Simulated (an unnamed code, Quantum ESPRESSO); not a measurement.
# Angle-resolved view of monolayer H-MoS2, part 3 of 3

How far below the vacuum do the levels of monolayer H-MoS2 lie, and where along the normal do they sit?

From the literature, measured:
- Band energy, valence band maximum at K above that at Gamma: 0.16 eV (scanning tunnelling spectroscopy; monolayer grown on HOPG; 77 K; Difference of STS thresholds assigned to K and Gamma; monolayer on graphite). “Determination of band alignment in the single-layer MoS2/WSe2 heterojunction”, 2015, pmc:4518320.
- Spin–orbit splitting, valence band splitting at K: 144 meV (ARPES, EDC fit, hv=31 eV; MBE-grown epitaxial monolayer islands on graphene/Ir(111); 20 K; From a fit to the energy distribution curve at K; supported on graphene/Ir(111)). “Narrow photoluminescence peak of epitaxial MoS2 on graphene/Ir(111)”, 2018, arxiv:1809.01886.
- Band energy, valence band at K above valence band at Gamma: 0.16 eV (scanning tunnelling spectroscopy; monolayer grown on HOPG; 77 K; difference of STS thresholds assigned to K and Gamma; monolayer on graphite). “Determination of band alignment in the single layer MoS2/WSe2 heterojunction”, 2014, arxiv:1406.5137.

The unnamed code and Quantum ESPRESSO 7.5; DFT, PBE, plane-wave PAW, default files, scalar-relativistic (the session's first sound run).

So far, ionisation potential, upper face (eV): step 3 (relaxation, PBE) 5.92; step 4 (bands by layer, PBE) 5.92; step 5 (with spin–orbit coupling, PBE spin-orbit) 5.84.

## Step 6: The same cell in Quantum ESPRESSO

This step: DFT, PBE, plane waves, ultrasoft GBRV pseudopotentials, scalar-relativistic (Quantum ESPRESSO 7.5).

The main run's cell is run in Quantum ESPRESSO, with other potentials, to see which digits hang on the program.

scf.in

```
&control
  calculation = 'scf'
  prefix = 'pes'
  outdir = './tmp'
  pseudo_dir = './pp'
  tprnfor = .true.
/
&system
  ibrav = 0
  nat = 3
  ntyp = 2
  ecutwfc = 40.0
  ecutrho = 200.0
  occupations = 'smearing'
  nbnd = 21
  smearing = 'fd'
  degauss = 0.00147
/
&electrons
  conv_thr = 3e-09
  mixing_beta = 0.3
  electron_maxstep = 120
  mixing_mode = 'local-TF'
/
ATOMIC_SPECIES
S 32.0600 s_pbe_v1.4.uspp.F.UPF
Mo 95.9500 mo_pbe_v1.uspp.F.UPF
CELL_PARAMETERS angstrom
 3.153298958 -0.000000000 0.000000000
 -1.576649479 2.730837003 0.000000000
 0.000000000 0.000000000 18.081150000
ATOMIC_POSITIONS crystal
S -0.000000000 -0.000000000 0.586663983
Mo 0.666666667 0.333333333 0.499936942
S -0.000000000 -0.000000000 0.413229008
K_POINTS automatic
12 12 1 0 0 0
```

Launch:

```
OMP_NUM_THREADS=1 mpirun -n 8 pw.x -nk 8 -in scf.in > scf.out
```

This step gave:

```yaml
free_energy: -2554.2123 eV
fermi_energy: 0.2401 eV
gap_on_the_k_mesh: 1.781 eV
```

## Step 7: Quantum ESPRESSO: planar potential

pp.x writes the bare plus Hartree potential and average.x takes its planar mean, whose flat part in the vacuum is the vacuum level.

pp.in

```
&inputpp
  prefix = 'pes'
  outdir = './tmp'
  filplot = 'v.dat'
  plot_num = 11
/
```

average.in

```
1
v.dat
1.0
400
3
3.779
```

Launch:

```
OMP_NUM_THREADS=1 pp.x -in pp.in > pp.out
OMP_NUM_THREADS=1 average.x < average.in > average.out
```

This step gave:

| Quantity | Value |
| --- | --- |
| ionisation potential, upper face | 5.920 eV |
| upper vacuum level less the lowest empty level (Kohn–Sham affinity) | 4.139 eV |
| ionisation potential, lower face | 5.920 eV |

From the valence-band maximum. The planar mean, electrostatic potential by z:

| z (Å) | planar mean, electrostatic potential (eV) |
| --- | --- |
| 0.0 | 5.92 |
| 0.5 | 5.92 |
| 1.0 | 5.92 |
| 1.5 | 5.92 |
| 2.0 | 5.92 |
| 2.5 | 5.92 |
| 3.0 | 5.92 |
| 3.5 | 5.92 |
| 4.0 | 5.92 |
| 4.5 | 5.91 |
| 5.0 | 5.90 |
| 5.5 | 5.81 |
| 6.0 | 5.42 |
| 6.5 | 3.49 |
| 7.0 | -5.05 |
| 7.5 | -13.5 |
| 8.0 | -6.98 |
| 8.5 | -12.2 |
| 9.0 | -27.5 |
| 9.5 | -15.1 |
| 10.0 | -6.05 |
| 10.5 | -13.3 |
| 11.0 | -7.18 |
| 11.5 | 2.80 |
| 12.0 | 5.28 |
| 12.5 | 5.78 |
| 13.0 | 5.89 |
| 13.5 | 5.91 |
| 14.0 | 5.92 |
| 14.5 | 5.92 |
| 15.0 | 5.92 |
| 15.5 | 5.92 |
| 16.0 | 5.92 |
| 16.5 | 5.92 |
| 17.0 | 5.92 |
| 17.5 | 5.92 |
| 18.0 | 5.92 |

## Step 8: Projected DOS and spectra

projwfc.x splits the states by atom and shell, which the spectra need, since each shell has its own cross section.

projwfc.in

```
&projwfc
  prefix = 'pes'
  outdir = './tmp'
  filpdos = 'pes'
  ngauss = 0
  degauss = 0.00882
  DeltaE = 0.05
  Emin = -29.76
  Emax = 12.24
/
```

Launch:

```
OMP_NUM_THREADS=1 mpirun -n 8 projwfc.x -in projwfc.in > projwfc.out
```

Numbers from this step:

* gap from the DOS mesh: 1.781 eV
* share of occupied states in no projected shell: 0.0077 of the occupied states in the window

The DOS has structure finer than the step of the table below, so its rows give means over 1 eV, whole bins alone (the curve runs from -15.9 to 6.15 eV). Peaks (eV: height): total -12.1: 5.04, -3.8: 5.02, -3.2: 5.16, 2.7: 5.02; S 3p -5.0: 2.64, -3.8: 2.91, -3.2: 3.05, -1.6: 2.67; Mo 4d -3.1: 1.69, -0.7: 1.97, 2.3: 3.12, 2.7: 3.04; S 3s -12.1: 3.76; Mo 5p -12.5: 0.684, -12.2: 0.659, -3.8: 0.218, -3.2: 0.247.

DOS against E, zero at the valence-band maximum; means over each step; values in states/eV/cell:

| E (eV) | total | S 3p | Mo 4d | S 3s | Mo 5p | Mo 5s |
| --- | --- | --- | --- | --- | --- | --- |
| -15 | 1.1e-5 | 0 | 0 | 6.4e-6 | 0 | 4.7e-6 |
| -14 | 0.340 | 0.00653 | 0.00311 | 0.184 | 0.0519 | 0.0936 |
| -13 | 1.23 | 0.0210 | 0.0469 | 0.748 | 0.330 | 0.0865 |
| -12 | 2.43 | 0.0303 | 0.285 | 1.79 | 0.291 | 0.0283 |
| -11 | 0 | 0 | 0 | 0 | 0 | 0 |
| -10 | 0 | 0 | 0 | 0 | 0 | 0 |
| -9 | 0 | 0 | 0 | 0 | 0 | 0 |
| -8 | 0 | 0 | 0 | 0 | 0 | 0 |
| -7 | 0 | 0 | 0 | 0 | 0 | 0 |
| -6 | 0.482 | 0.293 | 0.109 | 0.0113 | 0.0263 | 0.0377 |
| -5 | 2.48 | 1.50 | 0.747 | 0.0466 | 0.0894 | 0.0733 |
| -4 | 2.35 | 1.36 | 0.616 | 0.173 | 0.0952 | 0.0795 |
| -3 | 2.58 | 1.47 | 0.928 | 0.0402 | 0.102 | 0.0151 |
| -2 | 2.84 | 1.82 | 0.802 | 0.0704 | 0.107 | 0.0125 |
| -1 | 2.47 | 1.40 | 0.909 | 0.0390 | 0.0795 | 0.00791 |
| 0 | 0.807 | 0.232 | 0.531 | 0.00660 | 0.0216 | 0.00459 |
| 1 | 1.1e-4 | 1.4e-5 | 9.0e-5 | 0 | 0 | 6.0e-6 |
| 2 | 2.31 | 0.719 | 1.47 | 0.0185 | 0.0121 | 0.0184 |
| 3 | 3.41 | 1.15 | 1.97 | 0.0921 | 0.0415 | 0.0185 |
| 4 | 1.79 | 0.786 | 0.842 | 0.0638 | 0.0136 | 1.4e-4 |
| 5 | 0.737 | 0.183 | 0.251 | 0.0427 | 0.00766 | 0.00243 |

Maxima picked by a test of local sharpness, so broad peaks and shoulders can be missing; peaks within 0.45 eV of a curve's cut are left out. Valence peaks, by row:

| photon energy (eV) | binding energy (eV) | height (% of the maximum within 13 eV) | main shell | its share (%) |
| --- | --- | --- | --- | --- |
| 21.2 | 5.074 | 82.49 | Mo 4d | 70.9 |
| 21.2 | 4.474 | 25.46 | Mo 4d | 67.02 |
| 21.2 | 3.874 | 77.44 | Mo 4d | 65.8 |
| 21.2 | 3.174 | 100 | Mo 4d | 71.94 |
| 21.2 | 1.924 | 71.68 | Mo 4d | 65.92 |
| 21.2 | 1.724 | 67.97 | Mo 4d | 60.67 |
| 21.2 | 0.7745 | 91.85 | Mo 4d | 87.55 |
| 150 | 13.82 | 9.092 | S 3s | 89.01 |
| 150 | 13.42 | 11.6 | S 3s | 89.04 |
| 150 | 12.12 | 96.73 | S 3s | 88.11 |
| 150 | 5.074 | 84.44 | S 3p | 72.89 |
| 150 | 4.524 | 28.68 | S 3p | 76.2 |
| 150 | 3.874 | 95.71 | S 3p | 70.81 |
| 150 | 3.174 | 100 | S 3p | 71.89 |
| 150 | 2.274 | 53.73 | S 3p | 72.8 |
| 150 | 1.724 | 86.16 | S 3p | 79.66 |
| 150 | 0.9745 | 63.48 | S 3p | 75.19 |
| 1487 | 13.82 | 9.474 | S 3s | 86.44 |
| 1487 | 13.42 | 11.97 | S 3s | 87.27 |
| 1487 | 12.12 | 100 | S 3s | 86.23 |
| 1487 | 5.074 | 44.5 | Mo 4d | 60.25 |
| 1487 | 4.474 | 14.22 | Mo 4d | 55.01 |
| 1487 | 3.874 | 50.64 | Mo 4d | 46.13 |
| 1487 | 3.174 | 53.53 | Mo 4d | 61.6 |
| 1487 | 1.924 | 40.14 | Mo 4d | 53.96 |
| 1487 | 1.724 | 38.89 | Mo 4d | 48.61 |
| 1487 | 0.7745 | 45.46 | Mo 4d | 81.09 |
| 9252 | 13.82 | 11.71 | S 3s | 77.77 |
| 9252 | 13.42 | 14.06 | S 3s | 82.63 |
| 9252 | 12.12 | 100 | S 3s | 95.85 |
| 9252 | 5.074 | 12.05 | Mo 4d | 41.79 |
| 9252 | 3.824 | 21.38 | S 3s | 48.27 |
| 9252 | 3.224 | 13.58 | Mo 4d | 45.05 |
| 9252 | 1.924 | 10.74 | Mo 4d | 37.9 |
| 9252 | 1.724 | 10.62 | S 3p | 33.81 |
| 9252 | 0.7745 | 10.1 | Mo 4d | 68.57 |

Spectra as before, but with a recipe of its own (widths, and in some runs the light), which changes peak heights and what is resolved: Gaussian 0.1 eV, Lorentzian 0.1 eV plus 0 times the binding energy, unpolarised light, analyser at 54.7°, emission 45° from the normal, Fermi edge at 300 K; some photon energies differ too.

## Step 9: Quantum ESPRESSO: bands

The bands are solved at chosen points on the fixed potential, and their plane-wave coefficients give each state's share by layer.

bands.in

```
&control
  calculation = 'bands'
  prefix = 'pes'
  outdir = './tmp'
  pseudo_dir = './pp'
  verbosity = 'high'
/
&system
  ibrav = 0
  nat = 3
  ntyp = 2
  ecutwfc = 40.0
  ecutrho = 200.0
  occupations = 'smearing'
  nbnd = 21
  smearing = 'fd'
  degauss = 0.00147
/
&electrons
  conv_thr = 3e-09
  mixing_beta = 0.3
  electron_maxstep = 120
  mixing_mode = 'local-TF'
  diago_full_acc = .true.
/
ATOMIC_SPECIES
S 32.0600 s_pbe_v1.4.uspp.F.UPF
Mo 95.9500 mo_pbe_v1.uspp.F.UPF
CELL_PARAMETERS angstrom
 3.153298958 -0.000000000 0.000000000
 -1.576649479 2.730837003 0.000000000
 0.000000000 0.000000000 18.081150000
ATOMIC_POSITIONS crystal
S -0.000000000 -0.000000000 0.586663983
Mo 0.666666667 0.333333333 0.499936942
S -0.000000000 -0.000000000 0.413229008
K_POINTS crystal
48
 0.33333333 0.33333333 0.00000000 1
 0.31666667 0.31666667 0.00000000 1
 0.30000000 0.30000000 0.00000000 1
 0.28333333 0.28333333 0.00000000 1
 0.26666667 0.26666667 0.00000000 1
 0.25000000 0.25000000 0.00000000 1
 ! [... 40 more points ...]
 0.36666667 0.26666667 0.00000000 1
 0.35000000 0.30000000 0.00000000 1
```

Launch:

```
OMP_NUM_THREADS=1 mpirun -n 8 pw.x -nk 8 -in bands.in > bands.out
```

A(k,E), total over k along the path and E. Zero: valence-band maximum.

Values in eV⁻¹, 12 rows by 16 columns, each cell a mean:
```
1.0 0.4 0.2 0.6 1.0 0.4 0.3 0.3 0.7 1.0 1.5 1.3 1.2 1.6 1.1 1.0
1.0 1.8 2.0 1.9 2.1 3.5 3.7 3.7 2.8 1.9 1.2 1.4 1.5 1.5 1.1 1.0
1.0 0.9 1.0 1.1 1.0 0.3 0.1 0.2 0.6 1.2 1.2 0.7 0.6 0.6 0.9 1.0
0.1 0.1 0.1 0.1 0.1 0.1 0.1 0.1 0.1 0.1 0.1 0.1 0.1 0.1 0.1 0.1
1.0 0.8 0.2 0.2 0.7 1.0 1.0 1.0 0.9 0.3 0.1 0.1 0.3 0.8 0.9 1.0
0.1 0.4 1.6 1.9 1.4 1.1 1.3 1.2 1.2 1.7 1.9 1.9 1.7 0.7 0.1 0.1
1.0 1.0 0.8 1.0 1.4 2.0 2.1 2.0 1.9 1.7 1.2 1.0 1.0 1.6 1.3 1.0
1.2 1.8 1.2 1.1 1.8 1.9 1.8 1.8 1.8 0.9 1.0 1.0 1.0 1.0 1.7 1.3
1.9 1.3 1.7 2.0 0.9 0.1 0.1 0.1 0.4 1.7 1.7 1.1 1.0 1.1 1.1 1.7
1.2 1.7 1.5 1.0 0.8 0.2 0.1 0.1 0.5 1.0 0.9 1.1 1.1 1.1 1.1 1.2
0.9 0.4 0.2 0.1 0.3 0.8 1.0 0.9 0.6 0.1 0.5 1.0 1.0 1.0 0.9 0.9
0.0 0.0 0.0 0.0 0.0 0.0 0.0 0.0 0.0 0.0 0.0 0.0 0.1 0.1 0.0 0.0
```
Columns: k along the path (Å⁻¹) from 0 to 3.14; rows upwards: E (eV) from -7.12 to 4.19.

Peaks of A(k,E) at the labelled points: for each region the eleven nearest the zero at most, each over 6 % of that point's highest, and the highest may be left out; weight and spread sum the levels within three half widths or 0.3 eV, so near peaks share levels. Peaks of the spectral function, the first 40 of 80 rows:

| point | weight on | E (eV) | A (1/eV) | weight near the peak | rms spread of levels (eV) |
| --- | --- | --- | --- | --- | --- |
| K | total | -5.48 | 4.043 | 1 | 0 |
| K | total | -4.64 | 4.118 | 1 | 0 |
| K | total | -4.12 | 4.161 | 1 | 0 |
| K | total | -3.56 | 4.118 | 1 | 0 |
| K | total | -2.92 | 4.112 | 1 | 0 |
| K | total | -2.2 | 4.062 | 1 | 0 |
| K | total | 0 | 3.994 | 1 | 0 |
| K | total | 1.78 | 3.999 | 1 | 0 |
| K | total | 3.04 | 4.08 | 1 | 0 |
| K | total | 3.62 | 4.078 | 1 | 0 |
| K | top | -5.48 | 0.998 | 0.246 | 0 |
| K | top | -4.64 | 1.317 | 0.321 | 0 |
| K | top | -4.12 | 1.194 | 0.286 | 0 |
| K | top | -3.56 | 1.105 | 0.266 | 0 |
| K | top | -2.92 | 1.604 | 0.394 | 0 |
| K | top | -2.2 | 1.224 | 0.301 | 0 |
| K | top | 0 | 0.458 | 0.114 | 0 |
| K | top | 1.78 | 0.236 | 0.057 | 0 |
| K | top | 3.04 | 1.187 | 0.295 | 0 |
| K | top | 3.62 | 0.61 | 0.147 | 0 |
| K | middle | -5.48 | 0.431 | 0.107 | 0 |
| K | middle | -4.64 | 0.231 | 0.052 | 0 |
| K | middle | -4.12 | 0.587 | 0.141 | 0 |
| K | middle | -3.56 | 1.127 | 0.282 | 0 |
| K | middle | -2.2 | 0.462 | 0.114 | 0 |
| K | middle | 0 | 2.358 | 0.593 | 0 |
| K | middle | 1.78 | 1.961 | 0.492 | 0 |
| K | middle | 3.04 | 0.83 | 0.197 | 0 |
| K | middle | 3.62 | 1.983 | 0.493 | 0 |
| Γ | total | -5.68 | 3.991 | 1 | 0 |
| Γ | total | -2.56 | 8.026 | 2 | 0 |
| Γ | total | -1.86 | 4.359 | 1 | 0 |
| Γ | total | -1.44 | 8.157 | 2 | 0 |
| Γ | total | -0.08 | 4.037 | 1 | 0 |
| Γ | total | 2.84 | 8.763 | 4 | 0.118 |
| Γ | total | 3.08 | 8.801 | 4 | 0.118 |
| Γ | top | -5.68 | 0.859 | 0.215 | 0 |
| Γ | top | -2.56 | 1.002 | 0.246 | 0 |
| Γ | top | -1.86 | 1.299 | 0.31 | 0 |
| Γ | top | -1.44 | 1.621 | 0.394 | 0 |

Levels are drawn here with a half width of 0.08 eV, so heights of A(k,E) don't compare between steps with other widths.

## Step 10: One cell, several programs

Each program ran the same cell and functional with its own potentials and basis. Levels are from each run's zero of energy.

| quantity | unnamed code | QE |
| --- | --- | --- |
| ionisation potential, upper face (eV) | 5.92 | 5.92 |
| level at K (eV) | -2.92 | -2.92 |
| level at K (eV) | -2.20 | -2.21 |
| level at K (eV) | 0.00 | 0.00 |
| level at K (eV) | 1.78 | 1.78 |
| level at Γ (eV) | -2.57 | -2.57 |
| level at Γ (eV) | -1.86 | -1.86 |
| level at Γ (eV) | -1.45 | -1.45 |
| level at Γ (eV) | -0.09 | -0.09 |
| level at M (eV) | -1.93 | -1.94 |
| level at M (eV) | -0.90 | -0.90 |
| level at M (eV) | -0.64 | -0.64 |
| level at M (eV) | 2.35 | 2.35 |

## Step 11: Summary of results

| Item | Value |
| --- | --- |
| ionisation potential | 5.92 eV |
| electron affinity (Kohn–Sham) | 4.14 eV |

The valence top of monolayer H-MoS2 lies 5.92 eV below the vacuum and the lowest empty level 4.14 eV without spin–orbit coupling (5.84 and 4.14 eV with it). The gap on the path is direct at K; with spin–orbit coupling it is direct at K, 1.70 eV. The scalar-relativistic gap is 0.83 eV wider than in the crystal as given, the usual direction, since the bands that disperse along the stacking narrow in few sheets; relaxation of the sheet may add to it. At 21.2 eV the valence spectrum has its highest listed peaks within 10.7 eV at 0.7 eV (Mo 4d), 1.9 eV (Mo 4d), 3.2 eV (Mo 4d), 3.8 eV (Mo 4d) and 5.1 eV (Mo 4d). At 1486.7 eV the valence spectrum has its highest listed peaks within 13 eV at 0.8 eV (Mo 4d), 1.9 eV (Mo 4d), 3.2 eV (Mo 4d), 3.8 eV (Mo 4d) and 12.3 eV (S 3s). The shell named is the one with most of the intensity, cross sections included, not always the one with most states there. In the main run, from 1486.7 eV towards hard X-rays the S 3s share grows by 27 points, as its cross section falls more slowly with photon energy than those of the shells it gains on. With spin-orbit coupling on, the ionisation potential moves from 5.92 to 5.84 eV. The plane-wave programs agree on the ionisation potential, upper face to 0.01 eV. Over the 12 levels in this table, those of QE differ from the unnamed code's by 0.002 eV on average and 0.004 eV at most, matching each to the nearest level within 0.3 eV. Against experiment, the valence top at K less that at Γ, with spin–orbit coupling, is 0.15 eV here and 0.16 eV measured (“Determination of band alignment in the single-layer MoS2/WSe2 heterojunction”, 2015, pmc:4518320), alike to 0.05 eV. Against experiment, the spin–orbit splitting of the valence top at K is 0.15 eV here and 0.14 eV measured (“Narrow photoluminescence peak of epitaxial MoS2 on graphene/Ir(111)”, 2018, arxiv:1809.01886), alike to 0.05 eV. The measured sheets lay on substrates, which the free-standing cell leaves out. The affinity uses the Kohn–Sham gap, which is too small, so the true affinity is lower and the true ionisation potential usually higher.

[Logs are printed without paths, hosts, clocks, repeated set-up lines and the standing remarks that a program may print on its own settings, such as how far it seeks lower states.]

[Hosts, paths, dates, database ids (printed as entryN), source tags and the programs' standing remarks are cut or masked in the printed files.]

[Maps of the electrostatic potential energy from the unnamed code leave out the sawtooth potential of an applied field or a dipole correction, so their vacuum need not be flat; work functions include it.]
